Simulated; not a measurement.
# Rh_Be in Be3N2 (P6_3/mmc), charge −1, part 3 of 3

Aim: the structure, spin and electronic states of Rh_Be in Be3N2 (P6_3/mmc) with charge −1. The model is a cell of 120 host atoms with 1 Be taken out and 1 Rh put in.

Plane-wave PAW DFT, PBEsol and r2SCAN; relaxation and single points of a defect supercell at fixed charge in a uniform background.

So far, integral of the absolute spin density (μB): step 3 (single point) 2.06.

## (4) Levels and charges at this geometry, r2SCAN

Level of this step: plane-wave PAW DFT, r2SCAN; single point of a charged defect supercell on the structure relaxed with PBEsol.

r2SCAN on the same structure is run to see how far the result rests on the functional, though not on the errors that semilocal functionals share; the sampling changes too, to one point at (¼, ¼, ¼), so differences hold both changes. This run also reports how far each state near the gap is spread, and the spin density at the nuclei.

The sampling is now one point at (¼, ¼, ¼).

qm1_M2.r2scan/input.yaml

```yaml
crystal:
  checkpoint: "../qm1_M2.relax.run"
  host: checkpoint
total_charge: -1
basis:
  ecutwfc: 500
  xc_grid: 2
hamiltonian:
  xc: r2scan
kpoints:
  mp_grid: { grid: [1, 1, 1], shift: [0.25, 0.25, 0.25] }
magnetization:
  spin_polarized: true
  initial_magnetization: 2
  spin_locking: { lock_magnetization: hard }
scf:
  occupations: { method: fermi_dirac, width: 0.01 }
  max_iter: 80
output:
  forces: true
  eigenvalues: true
  charged_corrections:
    epsilon: [4.54, 4.54, 5.47]
    static_epsilon: [11.71, 11.71, 32.82]
    defect_position: [0.5, 0.5, 0.75]
  eigenstates: { localisation: true }
  populations: true
  efg: {}
  band_densities: [{ bands: [v1, v1] }, { bands: [c1, c1] }]
  write_density: true
  write_potential: true
  volumetric_format: npy
checkpoint:
  write: "../qm1_M2.r2scan.run"
  compress: false
  write_wavefunctions: false
  write_every: 100000
```

The run is started by

```sh
$ dft run input.yaml --threads 8 --pin off --max-ram 22609MiB --backend cpu --events-out ev --progress --plain --runs-dir out
```

Numbers of over 12 decimals in the logs are rounded to 6 here.

What it wrote:

```text
[...]
Warning: This run holds its total moment fixed (magnetization.spin_locking.lock_magnetization: hard) and mixes its density by anderson or broyden (scf.mixing.algorithm, typed or taken by auto). [...]
[...]
Crystal: 120 atoms, lattice volume = 812.349 Å³
Basis set: ecut = 500 eV, 20549 PW (Γ), exchange–correlation on 144×144×144 points (8 copies of the dense FFT grid, shifted against one another)
Bands: 321, of which v1, the nominal top of the filled ones, is band 200 counted from 1 (199 counted from 0)
Symmetry: 1 space group operations
[...]
k-points: 1
[...]
Starting moments: Σ|m| = 2 μB on 1 of 120 sites
[...]
--- Band table (eV) ---
[...]
--- Löwdin populations: 120 sites ---
  site symbol       q [e]    m [muB]
     0     Be      0.5047    -0.0000
     1     Be      0.5060     0.0001
  [... 3 atoms left out ...]
     5     Be      0.5054     0.0053
  [... 2 atoms left out ...]
     8     Be      0.5049     0.0052
  [... 20 atoms left out ...]
    29      N      6.7215     0.2188
  [... 63 atoms left out ...]
    93     Be      0.5054     0.0055
    94     Be      0.5055     0.0055
  [... 1 atom left out ...]
    96     Be      0.5056     0.0056
    97     Be      0.5054     0.0056
  [... 7 atoms left out ...]
   105     Rh     16.9233     1.1567
  [... 11 atoms left out ...]
   117      N      6.7220     0.2176
   118      N      6.7223     0.2174
  [... 1 atom left out ...]
  spilling = 0.043981 (of n_electrons = 400.000000)
--- Band densities, each state counted as filled ---
  window                                       electrons  max residual (eV)  cut levels
  bands: [v1, v1]                    1.000000 + 1.000000             6.6e-5           0
  bands: [c1, c1]                    1.000000 + 1.000000             6.3e-5           0
[key lines of the parts left out:]
SCF converged after 14 iterations
Magnetization: 2.0000 μB (201.0000 up, 199.0000 down)
Free energy (F): -31636.865371 eV
Fermi energy:    10.834578 (↑ 11.685443, ↓ 10.834492) eV
```

Elapsed: 88 s, on 8 threads of Arm Neoverse V2, shared host; peak memory 3.8 GiB.

Under r2SCAN at one point at (¼, ¼, ¼) the largest force component on this structure is 0.21 eV/Å, so it isn't at rest in these settings.

Under r2SCAN at one point at (¼, ¼, ¼), the highest filled state is spin down, spread over 4 of 120 atoms, and the lowest empty one, 1.26 eV above it, is spin down, spread over 3 of 120 atoms.

The largest moments in the atoms' spheres: Rh106 0.90, N30 0.11, N118 0.11, N119 0.11, N29 0.01, N28 0.01 μB.

Contact couplings A = (2/3) μ0 ge μB gN μN ρs / (2S h), for each element's most abundant magnetic isotope:

| atom | isotope | distance from the centre (Å) | contact spin density (e/Å³) | A (MHz) |
| --- | --- | --- | --- | --- |
| Rh106 | 103Rh | 0.01 | -5.76 | 60.4 |
| N30 | 14N | 1.97 | 0.185 | 4.4 |
| N119 | 14N | 1.96 | 0.184 | 4.4 |
| N118 | 14N | 1.97 | 0.184 | 4.4 |
| Be48 | 9Be | 2.94 | 0.0673 | -3.1 |

Spin density in the ab plane at fractional z = 0.750, through the centre, with atoms of Be and N and Rh within 0.45 Å of it.

Values in units of 1e-1 e/Å³, 13 rows by 16 columns, each cell a mean:
```
0.0 0.0 0.1 0.0 0.0 0.0 0.0 0.0 0.0 0.0 0.1 0.0 0.0 0.0 0.0 0.0
0.0 0.0 0.0 0.0 0.0 0.1 0.0 0.0 0.0 0.0 0.0 0.0 0.0 0.0 0.0 0.0
0.0 0.0 0.0 0.0 0.0 0.1 0.0 0.2 0.5 0.4 0.1 0.0 0.1 0.1 0.0 0.0
0.0 0.0 0.0 0.0 0.0 0.0 0.2 1.1 1.5 0.4 0.1 0.0 0.0 0.0 0.0 0.0
0.0 0.0 0.0 0.0 0.0 0.0 0.2 0.8 0.7 0.7 0.5 0.1 0.1 0.1 0.0 0.1
0.0 0.0 0.0 0.0 0.0 0.0 0.4 2.5 6.6 3.5 0.5 0.7 0.7 0.2 0.0 0.0
0.0 0.0 0.1 0.1 0.0 0.3 2.3 9.2 9.6 2.4 0.9 1.6 0.7 0.1 0.0 0.0
0.0 0.0 0.0 0.0 0.0 0.2 1.1 4.5 2.3 0.3 0.4 0.5 0.1 0.0 0.0 0.0
0.0 0.0 0.0 0.2 0.8 1.3 0.2 0.4 0.2 0.0 0.0 0.0 0.1 0.1 0.0 0.0
0.0 0.0 0.1 0.6 1.5 0.7 0.1 0.0 0.0 0.0 0.0 0.0 0.0 0.0 0.0 0.0
0.2 0.0 0.1 0.2 0.3 0.1 0.0 0.1 0.1 0.0 0.0 0.0 0.0 0.0 0.0 0.0
0.0 0.0 0.0 0.0 0.0 0.0 0.0 0.0 0.0 0.0 0.0 0.0 0.0 0.0 0.0 0.0
0.0 0.0 0.1 0.1 0.0 0.0 0.0 0.0 0.0 0.0 0.0 0.0 0.0 0.0 0.0 0.0
```
Columns run along a (9.8 Å), rows up along b (9.8 Å). Atoms in or near the plane, at fractional coordinates: Be at (0.00, 0.00), Be at (0.15, 0.33), Be at (0.33, 0.15), N at (0.99, 0.16), N at (0.16, 0.99), N at (0.30, 0.30), Be at (0.00, 0.50), Be at (0.17, 0.83), Be at (0.33, 0.67), N at (0.01, 0.67), N at (0.17, 0.50), N at (0.33, 0.84), Be at (0.50, 0.00), Be at (0.67, 0.33) and more.

From the caveats of place-levels on the PBEsol run of this state at a 2×2×2 shifted mesh, each cut to its opening words:

- charge −1 (2 μB): its displacements don't fall off away from the defect: farther atoms stand 0.014 Å off the host's places

## (5) Outcome

```json
{
  "charge": "−1",
  "total moment": "2.00 μB, locked in the input",
  "energy over the lowest state of this charge, uncorrected": "0.31 eV",
  "energy gained in the first finished relaxation of this state as set up": "11.68 eV, from the randomly displaced start",
  "largest displacement from the ideal sites (PBEsol)": "0.33 Å",
  "neighbours of Rh106 (PBEsol)": "N 1.96, N 1.97, N 1.97, Be 2.34, Be 2.35, Be 2.35, Be 2.35, Be 2.35, Be 2.35 Å",
  "correction by place-levels, image charge and alignment (PBEsol)": "-0.25 eV",
  "move of Rh106 off its site": "0.00 Å",
  "highest filled state at the first k-point (PBEsol, 2×2×2 shifted mesh)": "spin up, spread over 4 of 120 atoms",
  "lowest empty state at the first k-point (PBEsol, 2×2×2 shifted mesh)": "0.77 eV above it, spin down, spread over 4 of 120 atoms",
  "largest moment in an atom's sphere (PBEsol, 2×2×2 shifted mesh)": "0.81 μB on Rh106",
  "largest contact hyperfine coupling (PBEsol, 2×2×2 shifted mesh)": "32 MHz (103Rh, Rh106)",
  "highest filled state at the first k-point (r2SCAN, one point at (¼, ¼, ¼))": "spin down, spread over 4 of 120 atoms",
  "lowest empty state at the first k-point (r2SCAN, one point at (¼, ¼, ¼))": "1.26 eV above it, spin down, spread over 3 of 120 atoms",
  "largest moment in an atom's sphere (r2SCAN, one point at (¼, ¼, ¼))": "0.90 μB on Rh106"
}
```

At charge −1 the cell relaxes by 11.68 eV from its start (a figure that depends in part on that start) in its first finished relaxation; after the last one (PBEsol) atoms stand up to 0.33 Å from the ideal sites; at the first k-point (PBEsol, 2×2×2 shifted mesh) the highest filled state is spread over 4 of 120 atoms and the lowest empty one lies 0.77 eV above it. place-levels (PBEsol) holds charge −1 at 0 μB (lowest) and 2 μB (0.30 eV over the lowest), and puts (0/−1) at 1.87 eV above the valence top, with a gap of 3.25 eV. Another run of this charge, with another spin or start, lies 0.31 eV lower under PBEsol at a 2×2×2 shifted mesh, so this is not the ground state. The energy fell by 11.680 eV from the randomly displaced start; against the sites as typed, N119 ends farthest off, by 0.33 Å, once the mean shift is taken out. Keep in mind (PBEsol results): PBEsol makes the gap too small and tends to spread out bound carriers; spin–orbit coupling, which can matter with heavy atoms, is left out.

[Logs are printed without paths, hosts, clocks, repeated set-up lines and the standing remarks that a program may print on its own settings, such as how far it seeks lower states.]

[Hosts, paths, dates, database ids (printed as entryN), source tags and the programs' standing remarks are cut or masked in the printed files.]

[A defect's name tells the site on which it was built; relaxed atoms can leave that site.]

[For some hosts the program warned that the k-mesh of the response run may be too coarse for force constants and the static dielectric constant; such warnings are not shown here.]
